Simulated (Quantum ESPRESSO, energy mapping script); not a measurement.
# MnPt: exchange couplings from total energies, part 2 of 2

Wanted: the magnetic order of MnPt, its couplings and an estimate of its ordering temperature, by LDA, QE, GBRV.

LDA; plane waves, collinear spin, no spin–orbit coupling.

So far. Step 6 (Order 5: parallel, cell C of 4 atoms): The run ends ferromagnetic. For each magnetic atom its energy differs from the parallel run of the first cell by -2.77 meV, an error that one common reference would have brought in. Step 7 (Run 6 (compensated +−; cell C, 4 atoms)): The run ends antiferromagnetic, 358.10 meV a magnetic atom below the parallel order of its cell (energies taken at zero occupation width, not the printed F).

### Step 8. Order 7: parallel, cell D of 4 atoms

Level of this step: LDA, GBRV potentials (Quantum ESPRESSO).

The parallel order again, as the reference for this cell.

This run holds the same structure in another cell (a 3.660 → 4.002 Å, c 4.002 → 4.626 Å, α 90.0 → 115.6°, β 90.0 → 115.6°).

The input, pw.in:

```
&control
  calculation = 'scf'
  prefix = 'pw'
  outdir = './tmp/'
  pseudo_dir = './pseudo/'
  verbosity = 'low'
/
&system
  ibrav = 0
  nat = 4
  ntyp = 2
  ecutwfc = 45
  ecutrho = 360
  nbnd = 52
  occupations = 'smearing'
  smearing = 'fd'
  degauss = 0.00734986
  nspin = 2
  starting_magnetization(1) = 0.2333
/
&electrons
  conv_thr = 1.0e-08
  electron_maxstep = 120
  mixing_beta = 0.3
  mixing_mode = 'plain'
/
ATOMIC_SPECIES
  Mn 54.9380 Mn.upf
  Pt 195.0840 Pt.upf
CELL_PARAMETERS angstrom
  2.83000000 2.83000000 0.00000000
  2.83000000 -2.83000000 0.00000000
  -2.83000000 0.00000000 -3.66000000
ATOMIC_POSITIONS crystal
  Mn 0.00000000 0.00000000 0.00000000
  Mn 0.50000000 0.50000000 0.00000000
  Pt 0.25000000 0.75000000 0.50000000
  Pt 0.75000000 0.25000000 0.50000000
K_POINTS automatic
  10 10 10 0 0 0
```

The run is started by

```sh
OMP_NUM_THREADS=1 mpirun -n 4 pw.x -nk 4 -in pw.in > pw.out
```

The program printed:

```text
[banner, memory and clock lines left out]
Program PWSCF v.7.5 starts
[...]
unit-cell volume          =     395.6221 (a.u.)^3
     number of atoms/cell      =            4
[...]
number of electrons       =        62.00
     number of Kohn-Sham states=           52
     kinetic-energy cutoff     =      45.0000  Ry
     charge density cutoff     =     360.0000  Ry
[...]
internal energy E=F+TS    =    -844.01070104 Ry
     The total energy is F=E-TS. E is the sum of the following terms:
     one-electron contribution =    -238.95509816 Ry
     hartree contribution      =     161.58782472 Ry
     xc contribution           =    -166.16448895 Ry
     ewald contribution        =    -600.47893865 Ry
     total magnetization       =     8.00 Bohr mag/cell
     absolute magnetization    =     8.11 Bohr mag/cell
     convergence has been achieved in  15 iterations
[key lines of the parts left out:]
!    total energy              =    -844.01945678 Ry
the Fermi energy is    18.5453 ev
```

The job ended after 2.5 min (4 MPI ranks of Arm Neoverse V1, shared host; peak memory 0.75 GiB; 10 min of CPU time).

The run ends ferromagnetic. For each magnetic atom its energy differs from the parallel run of the first cell by 0.02 meV, an error that one common reference would have brought in.

### Step 9. Run 8 (compensated +−; cell D, 4 atoms)

This order reverses 4 of the 4 neighbours at 2.83 Å, 2 of the 2 neighbours at 3.66 Å and 0 of the 4 neighbours at 4.00 Å, counted for an average magnetic atom.

pw.in: that of step 8 with these lines changed.

```diff
@@ -10,6 +10,6 @@
   nat = 4
-  ntyp = 2
+  ntyp = 3
   ecutwfc = 45
   ecutrho = 360
-  nbnd = 52
+  nbnd = 49
   occupations = 'smearing'
@@ -19,2 +19,3 @@
   starting_magnetization(1) = 0.2333
+  starting_magnetization(2) = -0.2333
 /
@@ -27,3 +28,4 @@
 ATOMIC_SPECIES
-  Mn 54.9380 Mn.upf
+  Mn1 54.9380 Mn.upf
+  Mn2 54.9380 Mn.upf
   Pt 195.0840 Pt.upf
@@ -34,4 +36,4 @@
 ATOMIC_POSITIONS crystal
-  Mn 0.00000000 0.00000000 0.00000000
-  Mn 0.50000000 0.50000000 0.00000000
+  Mn1 0.00000000 0.00000000 0.00000000
+  Mn2 0.50000000 0.50000000 0.00000000
   Pt 0.25000000 0.75000000 0.50000000
```

The program printed:

```text
[banner, memory and clock lines left out]
Program PWSCF v.7.5 starts
[...]
unit-cell volume          =     395.6221 (a.u.)^3
     number of atoms/cell      =            4
[...]
number of electrons       =        62.00
     number of Kohn-Sham states=           49
     kinetic-energy cutoff     =      45.0000  Ry
     charge density cutoff     =     360.0000  Ry
[...]
internal energy E=F+TS    =    -844.05381378 Ry
     The total energy is F=E-TS. E is the sum of the following terms:
     one-electron contribution =    -238.83179968 Ry
     hartree contribution      =     161.36270559 Ry
     xc contribution           =    -166.10578104 Ry
     ewald contribution        =    -600.47893865 Ry
     total magnetization       =    -0.00 Bohr mag/cell
     absolute magnetization    =     7.39 Bohr mag/cell
     convergence has been achieved in  13 iterations
[key lines of the parts left out:]
!    total energy              =    -844.05895905 Ry
the Fermi energy is    18.4767 ev
```

Wall time 2.1 min (4 MPI ranks); peak memory 0.74 GiB.

The run ends antiferromagnetic, 281.01 meV a magnetic atom below the parallel order of its cell (energies taken at zero occupation width, not the printed F).

### Step 10. Mapping onto a Heisenberg model

Each energy difference is a sum of couplings weighted by the pairs that the order reverses. A few near shells are fitted to the differences by least squares. Energies are those extrapolated to zero occupation width, not the free energies F.

The orders side by side; each is measured from the parallel order in the same cell and on the same mesh:

```
                   order  atoms  energy (meV a magnetic atom)  moments (μB)  moments kept as typed  opposed neighbours at 2.83, 3.66, 4.00 Å
      parallel in cell A      4                          0.00          3.55                    yes                                   0, 0, 0
compensated +− in cell A      4                        -65.93          3.51                    yes                                   2, 2, 4
      parallel in cell B      4                          0.00          3.56                    yes                                   0, 0, 0
compensated +− in cell B      4                        -53.00          3.56                    yes                                   0, 2, 0
      parallel in cell C      4                          0.00          3.55                    yes                                   0, 0, 0
compensated +− in cell C      4                       -358.10          3.57                    yes                                   4, 0, 0
      parallel in cell D      4                          0.00          3.55                    yes                                   0, 0, 0
compensated +− in cell D      4                       -281.01          3.49                    yes                                   4, 2, 0
```

The Heisenberg fit (each pair counts twice, positive J is ferromagnetic):

```
 pair  distance (Å)  neighbours  J (meV)
Mn–Mn          2.83           4    -39.3
Mn–Mn          3.66           2    -2.41
Mn–Mn          4.00           4     12.6
```

These orders cannot tell some unfitted shells from fitted ones: the value at 2.83 Å holds J(2.83) + 2 J(6.33), the value at 3.66 Å holds J(3.66) + 4 J(5.42) + 4 J(6.74) and the value at 4.00 Å holds J(4.00) − 2 J(5.42); other unfitted shells add to the values wholly or in part.

Adding the shell at 4.63 Å gives -37, 3.0, 13 and -4.1 meV, an exact solve that tests nothing.

Limits of this fit: it misses the energies by up to 43 meV, so no temperature is drawn; it ranks the two lowest orders otherwise than their energies do.

### Step 11. Against another level

The first set of orders, under PBE, QE, GBRV, took 68 min of CPU time summed over its finished orders (seed run apart), these 65 min.

```
        quantity  this set  first set
J at 2.83 Å, meV     -39.3      -37.2
J at 3.66 Å, meV     -2.41      -2.49
J at 4.00 Å, meV      12.6       14.1
```

The coupling that led in the first set goes from -37.2 to -39.3 meV.

### Step 12. What came out

```yaml
lowest_order_tried: compensated +− in cell C
largest_fitted_value_a_combination_of_shells_mn_mn_at_2p83_a: -39.3 meV
```

Of the orders tried, MnPt prefers the order “compensated +− in cell C” under LDA, QE, GBRV, with 4 of 4 neighbours at 2.83 Å, 0 of 2 neighbours at 3.66 Å and 0 of 4 neighbours at 4.00 Å opposed. The coupling at 2.83 Å is 1.1 times that of the first set, at 0.96 times the CPU time. The largest fitted value is -39 meV, at 2.83 Å. It is a combination of shells that these orders cannot split, so neither its size nor its sign can be laid on that pair alone. The orders also reverse pairs at 4.63 and 5.42 Å, which are not fitted, so the fitted values hold their part too. No fitted order reverses the pairs at 5.66 Å, so their coupling is unknown and is set to zero in the model. With 4 differences for 3 couplings the fit misses by 43 meV at most, which is not small: farther shells, terms beyond the Heisenberg form or the mesh can cause that. In the fitted orders moments change by up to 1.7 % against the parallel run of the same cell, so their size stays put. Every order is gapless on its mesh at this level. In a metal exchange reaches farther, and a short model of fixed moments is less apt.

[Logs and program files are shortened in this print: banners, set-up blocks, solver, clock and traceback lines can be left out without a mark of their own.]

[Logs are printed without paths, hosts, clocks, repeated set-up lines and the standing remarks that a program may print on its own settings, such as how far it seeks lower states.]

[Hosts, paths, dates, database ids (printed as entryN), source tags and the programs' standing remarks are cut or masked in the printed files.]

[Where a cell is said to come from a database of computed structures, the database is the Materials Project.]
